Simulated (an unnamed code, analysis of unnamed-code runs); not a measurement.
## MgB2C2 (Pnnm): V_B, q = −1

How does the lattice of MgB2C2 (Pnnm) respond to V_B at charge −1, and which states lie at the filling edge? The model is a cell of 60 host atoms with 1 B taken out.

Program: the unnamed code. Level of theory: plane-wave PAW DFT, PBEsol; relaxation and single points of a defect supercell at fixed charge in a uniform background. Results are calculated unless marked as measured.

### Step 1. The starting structure

The cell holds 59 atoms: 12 Mg, 23 B and 24 C. Its edges and angles: a = 8.528 Å, b = 8.528 Å, c = 8.298 Å, α = 90.0°, β = 90.0°, γ = 65.6°. It derives from MgB2C2 (space group Pnnm). Nearest the centre at fractional (0.307, 0.423, 0.500): C34 at 1.57 Å, C56 at 1.59 Å, C36 at 1.59 Å, Mg21 at 2.42 Å, Mg43 at 2.44 Å, Mg24 at 2.44 Å, B51 at 2.71 Å, B31 at 2.71 Å. The cell carries charge −1.

Known beforehand: the electronic dielectric constant, (10.49, 6.47, 9.36), and the static one, (15.97, 10.30, 13.23), from a response run on this crystal (DFPT, PBEsol) at that run's own cell.

The cell's shortest repeat is 8.3 Å.

The run is spin-polarised, with the moment locked to 2 μB.

### Step 2. Relaxation, PBEsol

Each atom starts 0.05 Å or so off its site in a random direction: a symmetric start keeps its symmetry, and would miss off-centre moves and Jahn–Teller distortions. Forces are taken at the zone centre alone. The cell holds 1 electron more than the neutral one, with a uniform background that keeps it neutral on the whole. The moment is locked at 2 μB to get this spin state; other moments, where tried, are runs of their own.

File qm1_M2.relax_smeared/input.yaml:

```yaml
crystal:
  lattice:
    - [4.61713647, 7.17054466, 0.0]
    - [-4.61713647, 7.17054466, 0.0]
    - [0.0, 0.0, 8.29776874]
  atoms:
    - { symbol: Mg, position: [0.0, 0.5, 0.16666667] }
    - { symbol: Mg, position: [0.5, 0.0, 0.16666667] }
    - { symbol: Mg, position: [0.0, 0.0, 0.0] }
    - { symbol: Mg, position: [0.5, 0.5, 0.0] }
    - { symbol: B, position: [0.30686821, 0.42273103, 0.16666667] }
    - { symbol: B, position: [0.80686821, 0.92273103, 0.16666667] }
    - { symbol: B, position: [0.19313179, 0.07726897, 0.16666667] }
    - { symbol: B, position: [0.69313179, 0.57726897, 0.16666667] }
    - { symbol: B, position: [0.42273103, 0.80686821, 0.0] }
    - { symbol: B, position: [0.92273103, 0.30686821, 0.0] }
    - { symbol: B, position: [0.07726897, 0.69313179, 0.0] }
    - { symbol: B, position: [0.57726897, 0.19313179, 0.0] }
    - { symbol: C, position: [0.002565, 0.21825059, 0.16666667] }
    - { symbol: C, position: [0.502565, 0.71825059, 0.16666667] }
    - { symbol: C, position: [0.497435, 0.28174941, 0.16666667] }
    - { symbol: C, position: [0.997435, 0.78174941, 0.16666667] }
    - { symbol: C, position: [0.21825059, 0.502565, 0.0] }
    - { symbol: C, position: [0.71825059, 0.002565, 0.0] }
    - { symbol: C, position: [0.28174941, 0.997435, 0.0] }
    - { symbol: C, position: [0.78174941, 0.497435, 0.0] }
    - { symbol: Mg, position: [0.0, 0.5, 0.5] }
    - { symbol: Mg, position: [0.5, 0.0, 0.5] }
    - { symbol: Mg, position: [0.0, 0.0, 0.33333333] }
    - { symbol: Mg, position: [0.5, 0.5, 0.33333333] }
    - { symbol: B, position: [0.80686821, 0.92273103, 0.5] }
    - { symbol: B, position: [0.19313179, 0.07726897, 0.5] }
    - { symbol: B, position: [0.69313179, 0.57726897, 0.5] }
    - { symbol: B, position: [0.42273103, 0.80686821, 0.33333333] }
    - { symbol: B, position: [0.92273103, 0.30686821, 0.33333333] }
    - { symbol: B, position: [0.07726897, 0.69313179, 0.33333333] }
    - { symbol: B, position: [0.57726897, 0.19313179, 0.33333333] }
    - { symbol: C, position: [0.002565, 0.21825059, 0.5] }
    - { symbol: C, position: [0.502565, 0.71825059, 0.5] }
    - { symbol: C, position: [0.497435, 0.28174941, 0.5] }
    - { symbol: C, position: [0.997435, 0.78174941, 0.5] }
    - { symbol: C, position: [0.21825059, 0.502565, 0.33333333] }
    - { symbol: C, position: [0.71825059, 0.002565, 0.33333333] }
    - { symbol: C, position: [0.28174941, 0.997435, 0.33333333] }
    - { symbol: C, position: [0.78174941, 0.497435, 0.33333333] }
    - { symbol: Mg, position: [0.0, 0.5, 0.83333333] }
    - { symbol: Mg, position: [0.5, 0.0, 0.83333333] }
    - { symbol: Mg, position: [0.0, 0.0, 0.66666667] }
    - { symbol: Mg, position: [0.5, 0.5, 0.66666667] }
    - { symbol: B, position: [0.30686821, 0.42273103, 0.83333333] }
    - { symbol: B, position: [0.80686821, 0.92273103, 0.83333333] }
    - { symbol: B, position: [0.19313179, 0.07726897, 0.83333333] }
    - { symbol: B, position: [0.69313179, 0.57726897, 0.83333333] }
    - { symbol: B, position: [0.42273103, 0.80686821, 0.66666667] }
    - { symbol: B, position: [0.92273103, 0.30686821, 0.66666667] }
    - { symbol: B, position: [0.07726897, 0.69313179, 0.66666667] }
    - { symbol: B, position: [0.57726897, 0.19313179, 0.66666667] }
    - { symbol: C, position: [0.002565, 0.21825059, 0.83333333] }
    - { symbol: C, position: [0.502565, 0.71825059, 0.83333333] }
    - { symbol: C, position: [0.497435, 0.28174941, 0.83333333] }
    - { symbol: C, position: [0.997435, 0.78174941, 0.83333333] }
    - { symbol: C, position: [0.21825059, 0.502565, 0.66666667] }
    - { symbol: C, position: [0.71825059, 0.002565, 0.66666667] }
    - { symbol: C, position: [0.28174941, 0.997435, 0.66666667] }
    - { symbol: C, position: [0.78174941, 0.497435, 0.66666667] }
  host:
    repeats: [1, 1, 3]
    atoms:
      - { symbol: Mg, position: [0.0, 0.5, 0.5] }
      - { symbol: Mg, position: [0.5, 0.0, 0.5] }
      # ... 18 more atoms of the perfect host
total_charge: -1
basis:
  ecutwfc: 420
  xc_grid: 2
hamiltonian:
  xc: pbesol
  pseudopotentials: { kind: paw, paw: { folder: soft_1 }, xc_functional: pbe }
kpoints:
  mp_grid: { grid: [1, 1, 1] }
magnetization:
  spin_polarized: true
  initial_magnetization: 2
  spin_locking: { lock_magnetization: hard }
scf:
  occupations: { method: fermi_dirac, width: 0.01 }
  max_iter: 100
output:
  forces: true
  charged_corrections:
    epsilon: [10.49, 6.47, 9.36]
    static_epsilon: [15.97, 10.3, 13.23]
    defect_position: [0.306868, 0.422731, 0.5]
relax:
  f_tol: 0.01
  max_steps: 80
  random_displacement: { amplitude: 0.05, seed: 4822 }
checkpoint:
  write: "../qm1_M2.relax_smeared.run"
  compress: false
  write_wavefunctions: true
  write_every: 100000
```

Launch:

```bash
$ dft run input.yaml --threads 4 --pin off --max-ram 7536MiB --backend cpu --events-out ev --progress --plain --runs-dir out
```

Numbers of over 12 decimals in the logs are rounded to 6 here.

Log:

```text
[... repeated set-up lines and file paths are left out, and long positions are rounded to six places ...]
Engine: dft, aarch64-unknown-linux-gnu
Pseudopotentials: kind: paw
Pseudopotential: Mg, paw, valence charge 10, recommended cutoff 420 eV (normal), soft_1/Mg.paw
Pseudopotential: B, paw, valence charge 3, recommended cutoff 420 eV (normal), soft_1/B.paw
Pseudopotential: C, paw, valence charge 4, recommended cutoff 420 eV (normal), soft_1/C.paw
Functional definition: PBEsol
  exchange = pbesol_x
  correlation = pbesol_c
Crystal: 59 atoms, lattice volume = 549.435 Å³
Basis set: ecut = 420 eV, 10723 PW (Γ), exchange–correlation on 120×120×120 points (8 copies of the dense FFT grid, shifted against one another)
Bands: 203, of which v1, the nominal top of the filled ones, is band 143 counted from 1 (142 counted from 0)
Symmetry: 1 space group operations
k-points: 1
Non-local potential: Mg, projectors of the file, l = 0: 3, l = 1: 2, l = 2: 1
Non-local potential: B, projectors of the file, l = 0: 2, l = 1: 2, l = 2: 1
Non-local potential: C, projectors of the file, l = 0: 2, l = 1: 2, l = 2: 1
PAW form: soft (Blöchl's): semilocal exchange-correlation on the pseudo side does not see the compensation charge
PAW frozen core: Mg, regenerated for the run's functional, and the local potential with it (the file was generated under x = pbe(κ = 0.804, μ = 0.219515), c = pbe(β = 0.066725))
PAW frozen core: B, regenerated for the run's functional, and the local potential with it (the file was generated under x = pbe(κ = 0.804, μ = 0.219515), c = pbe(β = 0.066725))
PAW frozen core: C, regenerated for the run's functional, and the local potential with it (the file was generated under x = pbe(κ = 0.804, μ = 0.219515), c = pbe(β = 0.066725))
PAW one-centre angular grid: Mg, 110 points (default); XC on 64 Gauss nodes
PAW one-centre angular grid: B, 110 points (default); XC on 64 Gauss nodes
PAW one-centre angular grid: C, 110 points (default); XC on 64 Gauss nodes
Initial density: superposition of atomic densities (chi_scale 0.1, normalization cell, long waves kept (reshape's long-wave potential 0.03 eV rms))
Starting moments: Σ|m| = 2 μB on 59 of 59 sites
Initial wavefunctions: pseudopotential atomic-orbital guess
Functional: x = pbesol(κ = 0.804, μ = 0.123457), c = pbesol(β = 0.046)
SCF iter   1: F=—  HF=-32394.586863 eV  |F-HF|=—  |Δ(HF+E_count)|=         —  Δρ=5.30e-2 (↑5.24e-2 ↓5.30e-2)  dr2=7.32e1  dr2_m=4.37e-1  M=2.000 μB ∫|m|=2.010 μB  β_m=0.30  ethr=3.10e-3  ⟨swp⟩=6.0  Hψ=1712  notcnv=0  defer=38
preconditioner: auto → Resta (q_TF=auto, 2.447 Å⁻¹)  ε∞=3.9  [insulator: Δε(μ)=0.612 eV  Ē_g=12.900 eV  σ=0.010 eV  W_gap=1.00  n_scr=148 (ndim 8)  ℏωp=21.8 eV  f_vac=0.000  D(μ)=0.00/eV (n_scr^D=0)  ε∞_Penn≈3.9]
spin=Collinear: Resta preconditioning applied to the charge; magnetization (m = ρ↑ − ρ↓) channel mixes plain (no charge-response kernel on spin).
SCF iter   2: F=—  HF=-32380.328239 eV  |F-HF|=—  |Δ(HF+E_count)|=    1.43e1  Δρ=3.45e-2 (↑3.37e-2 ↓3.45e-2)  dr2=3.04e1  dr2_m=1.89e-1  M=2.000 μB ∫|m|=2.016 μB  β_m=0.55  ethr=3.10e-3  ⟨swp⟩=2.0  Hψ=651  notcnv=0  defer=111
SCF iter   3: F=—  HF=-32370.012699 eV  |F-HF|=—  |Δ(HF+E_count)|=    1.03e1  Δρ=6.83e-3 (↑6.83e-3 ↓6.51e-3)  dr2=1.20e0  dr2_m=1.00e-2  M=2.000 μB ∫|m|=2.087 μB  β_m=0.64  ethr=3.10e-3  ⟨swp⟩=3.0  Hψ=501  notcnv=0  defer=111
SCF iter   4: F=—  HF=-32369.733588 eV  |F-HF|=—  |Δ(HF+E_count)|=   2.79e-1  Δρ=4.31e-3 (↑4.31e-3 ↓2.06e-3)  dr2=3.73e-1  dr2_m=1.33e-2  M=2.000 μB ∫|m|=2.126 μB  β_m=0.60  ethr=4.19e-4  ⟨swp⟩=5.0  Hψ=690  notcnv=0  defer=102
SCF iter   5: F=—  HF=-32369.715155 eV  |F-HF|=—  |Δ(HF+E_count)|=   1.84e-2  Δρ=1.83e-3 (↑1.83e-3 ↓1.28e-3)  dr2=9.64e-2  dr2_m=1.54e-3  M=2.000 μB ∫|m|=2.134 μB  β_m=0.65  ethr=1.31e-4  ⟨swp⟩=3.0  Hψ=481  notcnv=0  defer=102
SCF iter   6: F=—  HF=-32369.711793 eV  |F-HF|=—  |Δ(HF+E_count)|=   3.36e-3  Δρ=5.89e-4 (↑5.89e-4 ↓4.40e-4)  dr2=1.13e-2  dr2_m=1.32e-4  M=2.000 μB ∫|m|=2.142 μB  β_m=0.72  ethr=3.37e-5  ⟨swp⟩=2.5  Hψ=416  notcnv=0  defer=102
SCF iter   7: F=—  HF=-32369.712362 eV  |F-HF|=—  |Δ(HF+E_count)|=   5.69e-4  Δρ=1.48e-4 (↑1.42e-4 ↓1.48e-4)  dr2=6.85e-4  dr2_m=1.11e-5  M=2.000 μB ∫|m|=2.146 μB  β_m=0.75  ethr=3.94e-6  ⟨swp⟩=2.0  Hψ=443  notcnv=0  defer=102
SCF iter   8: F=—  HF=-32369.712723 eV  |F-HF|=—  |Δ(HF+E_count)|=   3.61e-4  Δρ=1.11e-4 (↑1.11e-4 ↓5.62e-5)  dr2=1.93e-4  dr2_m=1.14e-5  M=2.000 μB ∫|m|=2.148 μB  β_m=0.76  ethr=2.39e-7  ⟨swp⟩=2.0  Hψ=525  notcnv=0  defer=102
SCF iter   9: F=—  HF=-32369.712734 eV  |F-HF|=—  |Δ(HF+E_count)|=   1.14e-5  Δρ=3.87e-5 (↑3.87e-5 ↓2.54e-5)  dr2=2.60e-5  dr2_m=2.27e-6  M=2.000 μB ∫|m|=2.148 μB  β_m=0.74  ethr=6.74e-8  ⟨swp⟩=2.0  Hψ=460  notcnv=0  defer=102
SCF iter  10: F=—  HF=-32369.712735 eV  |F-HF|=—  |Δ(HF+E_count)|=   1.18e-6  Δρ=1.10e-5 (↑1.10e-5 ↓7.62e-6)  dr2=8.63e-7  dr2_m=2.99e-7  M=2.000 μB ∫|m|=2.148 μB  β_m=0.80  ethr=8.74e-10  ⟨swp⟩=2.0  Hψ=1162  notcnv=0
SCF iter  11: F=—  HF=-32369.712736 eV  |F-HF|=—  |Δ(HF+E_count)|=   5.81e-7  Δρ=5.79e-6 (↑5.79e-6 ↓3.01e-6)  dr2=2.42e-7  dr2_m=7.75e-8  M=2.000 μB ∫|m|=2.147 μB  β_m=0.90  ethr=3.02e-10  ⟨swp⟩=3.0  Hψ=833  notcnv=0
SCF iter  12: F=-32369.712736 eV  HF=-32369.712736 eV  |F-HF|=3.52e-8  |Δ(HF+E_count)|=   8.62e-8  Δρ=2.00e-6 (↑2.00e-6 ↓9.36e-7)  dr2=4.89e-8  dr2_m=7.14e-9  M=2.000 μB ∫|m|=2.147 μB  ethr=8.45e-11  ⟨swp⟩=3.0  Hψ=707  notcnv=0
SCF 1 converged in 12 iterations: F = -32369.712736 eV  dr2 = 4.89e-8
  greatest PAW one-centre occupation: 1.000 electrons in one spin orbital (limit 2), on the Mg atom at site 3 (counted from 0), in its partial waves of l = 0
relax step   1: F+E_penalty+E_count = -32369.71273594 eV  Δ(F+E_penalty+E_count) = +0.000e0 eV  max|allowed force component| = 2.773e0 eV/Å  Δτ_max = 0.0000 Å  (12 SCF iters, dr2 threshold 2.50e-6 eV, accepted)
[... the SCF cycles and remarks between the steps are left out from here to the last step ...]
relax step   2: F+E_penalty+E_count = -32371.67773146 eV  Δ(F+E_penalty+E_count) = -1.965e0 eV  max|allowed force component| = 1.522e0 eV/Å  Δτ_max = 0.1361 Å  (6 SCF iters, dr2 threshold 1.00e-4 eV, accepted)
relax step   3: F+E_penalty+E_count = -32372.38604547 eV  Δ(F+E_penalty+E_count) = -7.083e-1 eV  max|allowed force component| = 3.198e-1 eV/Å  Δτ_max = 0.2000 Å  (6 SCF iters, dr2 threshold 1.00e-4 eV, accepted)
relax step   4: F+E_penalty+E_count = -32372.45462199 eV  Δ(F+E_penalty+E_count) = -6.858e-2 eV  max|allowed force component| = 3.714e-1 eV/Å  Δτ_max = 0.2000 Å  (7 SCF iters, dr2 threshold 6.39e-6 eV, accepted)
relax step   5: F+E_penalty+E_count = -32372.48428218 eV  Δ(F+E_penalty+E_count) = -2.966e-2 eV  max|allowed force component| = 1.576e-1 eV/Å  Δτ_max = 0.1162 Å  (6 SCF iters, dr2 threshold 8.62e-6 eV, accepted)
relax step   6: F+E_penalty+E_count = -32372.50596566 eV  Δ(F+E_penalty+E_count) = -2.168e-2 eV  max|allowed force component| = 2.817e-1 eV/Å  Δτ_max = 0.2000 Å  (6 SCF iters, dr2 threshold 4.47e-6 eV, accepted)
relax step   7: F+E_penalty+E_count = -32372.55288851 eV  Δ(F+E_penalty+E_count) = -4.692e-2 eV  max|allowed force component| = 2.426e-1 eV/Å  Δτ_max = 0.1952 Å  (6 SCF iters, dr2 threshold 1.43e-5 eV, accepted)
relax step   8: F+E_penalty+E_count = -32372.63364767 eV  Δ(F+E_penalty+E_count) = -8.076e-2 eV  max|allowed force component| = 3.653e-1 eV/Å  Δτ_max = 0.1981 Å  (5 SCF iters, dr2 threshold 4.36e-5 eV, accepted)
relax step   9: F+E_penalty+E_count = -32372.73617982 eV  Δ(F+E_penalty+E_count) = -1.025e-1 eV  max|allowed force component| = 3.668e-1 eV/Å  Δτ_max = 0.1951 Å  (5 SCF iters, dr2 threshold 9.89e-5 eV, accepted)
relax step  10: F+E_penalty+E_count = -32372.83259567 eV  Δ(F+E_penalty+E_count) = -9.642e-2 eV  max|allowed force component| = 3.898e-1 eV/Å  Δτ_max = 0.1950 Å  (5 SCF iters, dr2 threshold 1.00e-4 eV, accepted)
relax step  11: F+E_penalty+E_count = -32372.86258902 eV  Δ(F+E_penalty+E_count) = -2.999e-2 eV  max|allowed force component| = 4.396e-1 eV/Å  Δτ_max = 0.1945 Å  (5 SCF iters, dr2 threshold 1.00e-4 eV, accepted)
relax step  12: F+E_penalty+E_count = -32372.89119393 eV  Δ(F+E_penalty+E_count) = -2.860e-2 eV  max|allowed force component| = 5.326e-2 eV/Å  Δτ_max = 0.0567 Å  (5 SCF iters, dr2 threshold 1.00e-4 eV, accepted)
relax step  13: F+E_penalty+E_count = -32372.89119616 eV  Δ(F+E_penalty+E_count) = -2.233e-6 eV  max|allowed force component| = 5.334e-2 eV/Å  Δτ_max = 0.0000 Å  (4 SCF iters, accepted)
relax step  14: F+E_penalty+E_count = -32372.89255181 eV  Δ(F+E_penalty+E_count) = -1.356e-3 eV  max|allowed force component| = 2.205e-2 eV/Å  Δτ_max = 0.0156 Å  (6 SCF iters, dr2 threshold 1.78e-7 eV, accepted)
SCF iter   1: F=—  HF=-32372.892718 eV  |F-HF|=—  |Δ(HF+E_count)|=         —  Δρ=1.49e-4 (↑1.49e-4 ↓1.45e-4)  dr2=4.01e-4  dr2_m=7.00e-6  M=2.000 μB ∫|m|=2.188 μB  β_m=0.30  ethr=1.04e-6  ⟨swp⟩=4.5  Hψ=866  notcnv=0  defer=109
SCF iter   2: F=—  HF=-32372.892656 eV  |F-HF|=—  |Δ(HF+E_count)|=   6.16e-5  Δρ=1.04e-4 (↑1.04e-4 ↓1.00e-4)  dr2=1.76e-4  dr2_m=3.78e-6  M=2.000 μB ∫|m|=2.188 μB  β_m=0.60  ethr=1.40e-7  ⟨swp⟩=1.0  Hψ=468  notcnv=0  defer=109
SCF iter   3: F=—  HF=-32372.892612 eV  |F-HF|=—  |Δ(HF+E_count)|=   4.49e-5  Δρ=1.34e-5 (↑1.20e-5 ↓1.34e-5)  dr2=2.28e-6  dr2_m=9.76e-8  M=2.000 μB ∫|m|=2.188 μB  β_m=0.64  ethr=6.15e-8  ⟨swp⟩=2.0  Hψ=475  notcnv=0  defer=109
SCF iter   4: F=—  HF=-32372.892797 eV  |F-HF|=—  |Δ(HF+E_count)|=   1.86e-4  Δρ=4.87e-6 (↑4.35e-6 ↓4.87e-6)  dr2=3.32e-7  dr2_m=1.33e-8  M=2.000 μB ∫|m|=2.188 μB  β_m=0.74  ethr=7.97e-10  ⟨swp⟩=2.0  Hψ=487  notcnv=0  defer=109
SCF iter   5: F=-32372.892797 eV  HF=-32372.892798 eV  |F-HF|=1.30e-8  |Δ(HF+E_count)|=   4.32e-8  Δρ=1.28e-6 (↑1.10e-6 ↓1.28e-6)  dr2=4.11e-8  dr2_m=7.64e-10  M=2.000 μB ∫|m|=2.188 μB  ethr=3.50e-11  ⟨swp⟩=4.0  Hψ=1005  notcnv=0
SCF 15 converged in 5 iterations: F = -32372.892797 eV  dr2 = 4.11e-8
relax step  15: F+E_penalty+E_count = -32372.89279750 eV  Δ(F+E_penalty+E_count) = -2.457e-4 eV  max|allowed force component| = 5.390e-3 eV/Å  Δτ_max = 0.0034 Å  (5 SCF iters, accepted)
NSCF: frozen V_eff on 1 k-points
the band table was solved once a step of the walk had ended and its energy, with any forces and stress, was formed, with the checks that follow a solve (1805 applications of the Hamiltonian). They found nothing against the state; [...]
SCF converged after 5 iterations
Magnetization: 2.0000 μB (144.0000 up, 142.0000 down)
Absolute magnetization: 2.1873 μB (∫|ρ↑−ρ↓|, with the PAW one-centre terms)
Spin contamination: 0.0080 ħ² per cell (⟨S²⟩ above its minimum at these occupations)
Per-site moments (μB) at R_I (Å): [(0.0022175, 0.919075), (0.000502563, 0.948514), (0.00167705, 0.947563), [... 56 left out ...]
Free energy (F): -32372.892797 eV
Harris-Foulkes:  -32372.892798 eV  (|F-HF|=1.30e-8)
Internal energy: -32372.892797 eV  (E = F + TS)
E sigma→0 (E₀):  -32372.892797 eV
Fermi energy:    8.557200 (↑ 8.978827, ↓ 8.078479) eV
--- Per-component energies (eV) ---
  E_band       = -3701.112095
  E_kinetic    = 4126.848236
  E_local      = -23711.394192  (includes V_loc(G=0)·N_el)
  E_nonlocal   = 3094.105809
  E_hartree    = 8122.151176
  E_xc         = -2214.626016
  E_vxc        = -2718.421381  (∫ρ·V_xc dr)
  E_paw        = -7501.189060  (= ΣΔE_a)
  E_vpaw       = -736.551640  (= ΣTr[D̂ρ^β])
  E_aug_tail   = -0.001072  (compensation charges beyond the density's cutoff)
  E_ewald      = -14290.338788
  E_core_change = 1.551110  (= ΣΔE_core)
  E_smearing   = -0.000000  (= −TS)
  E_closure    = -0.000000  (closes the sum)
  E_deformation_potential = -16.334658  (in the stress; not in F)
  Σ components = -32372.892797   (vs F -32372.892797, Δ=0.00e0)
--- Forces (eV/Å), atoms counted from 1 ---
  atom   1  Mg    -0.00028723     0.00060658     0.00005355
  atom   2  Mg    -0.00049227    -0.00002476    -0.00013059
  [... 18 atoms left out ...]
  atom  21  Mg    -0.00117359     0.00186146    -0.00136468
  [... 2 atoms left out ...]
  atom  24  Mg    -0.00094481    -0.00126893    -0.00094690
  [... 5 atoms left out ...]
  atom  30  B      0.00417068    -0.00086637    -0.00074423
  atom  31  B      0.00198882     0.00132521     0.00094655
  [... 2 atoms left out ...]
  atom  34  C     -0.00107990    -0.00226330     0.00003834
  [... 1 atom left out ...]
  atom  36  C     -0.00014944     0.00020670    -0.00466014
  [... 6 atoms left out ...]
  atom  43  Mg    -0.00070770    -0.00094649     0.00032775
  [... 6 atoms left out ...]
  atom  50  B      0.00418662    -0.00005059     0.00215063
  atom  51  B      0.00184792     0.00064570    -0.00205797
  [... 4 atoms left out ...]
  atom  56  C     -0.00090265     0.00050064     0.00419462
  [... 3 atoms left out ...]
  max |Σ_I F_I| component: 4.34e-5 eV/Å
--- Charged-cell corrections in eV (Makov–Payne, q = -1.000 e, ε = [15.970, 10.300, 13.230]) ---
  F (periodic)     = -32372.892797  (uncorrected; the corrections below are reported, never added to it)
  E_corr1          = +0.193788  (monopole, q²α_M/2ε̄L, of the cell on which ε is isotropic)
  F Makov-Payne    = -32372.699009  (F + E_corr1; no measured alignment; for a localised charge, not one spread in a band: unchecked)
  no potential alignment in this run, which stands beside a crystal: run the host's input off dft write-host-input, and read the two finished runs by dft place-levels (neither reads a slab, a wire or a sheet, whose cell leaves a vacuum)
--- Band table (eV) ---
  k-point 0 ↑: bands = ["-67.1406", "-67.1100", "-67.1065", "-67.0628", [... 195 left out ...] "16.7390", "16.7521", "16.8336", "16.9678"]
  k-point 0 ↓: bands = ["-67.1412", "-67.1100", "-67.1064", "-67.0622", [... 195 left out ...] "16.7611", "16.7762", "16.8519", "17.0007"]
--- Relaxed structure (15 steps of the walk, 15 accepted, 0 SCFs on fresh bases) ---
  F+E_penalty+E_count = -32372.89279750 eV   max|allowed force component| = 5.390e-3 eV/Å
  atoms:
    - { symbol: Mg, position: [-0.017826, 0.518785, 0.178605] }
    - { symbol: Mg, position: [0.501854, -0.005923, 0.167221] }
    [... 18 atoms left out ...]
    - { symbol: Mg, position: [0.212674, 0.351154, 0.500722] }
    [... 2 atoms left out ...]
    - { symbol: Mg, position: [0.478114, 0.502068, 0.339986] }
    [... 5 atoms left out ...]
    - { symbol: B, position: [0.072088, 0.704606, 0.336475] }
    - { symbol: B, position: [0.567146, 0.196751, 0.333519] }
    [... 2 atoms left out ...]
    - { symbol: C, position: [0.504595, 0.277896, 0.500699] }
    [... 1 atom left out ...]
    - { symbol: C, position: [0.205865, 0.522446, 0.314659] }
    [... 6 atoms left out ...]
    - { symbol: Mg, position: [0.478091, 0.502087, 0.661409] }
    [... 6 atoms left out ...]
    - { symbol: B, position: [0.072085, 0.704603, 0.664906] }
    - { symbol: B, position: [0.567156, 0.196758, 0.667882] }
    [... 4 atoms left out ...]
    - { symbol: C, position: [0.205865, 0.522447, 0.686749] }
    [... 3 atoms left out ...]
```

Wall time 75 s (4 threads of Arm Neoverse V1, shared host); peak memory 0.97 GiB.

[end of part 1 of 2]

[Logs are printed without paths, hosts, clocks, repeated set-up lines and the standing remarks that a program may print on its own settings, such as how far it seeks lower states.]

[Hosts, paths, dates, database ids (printed as entryN), source tags and the programs' standing remarks are cut or masked in the printed files.]

[A defect's name tells the site on which it was built; relaxed atoms can leave that site.]

[For some hosts the program warned that the k-mesh of the response run may be too coarse for force constants and the static dielectric constant; such warnings are not shown here.]
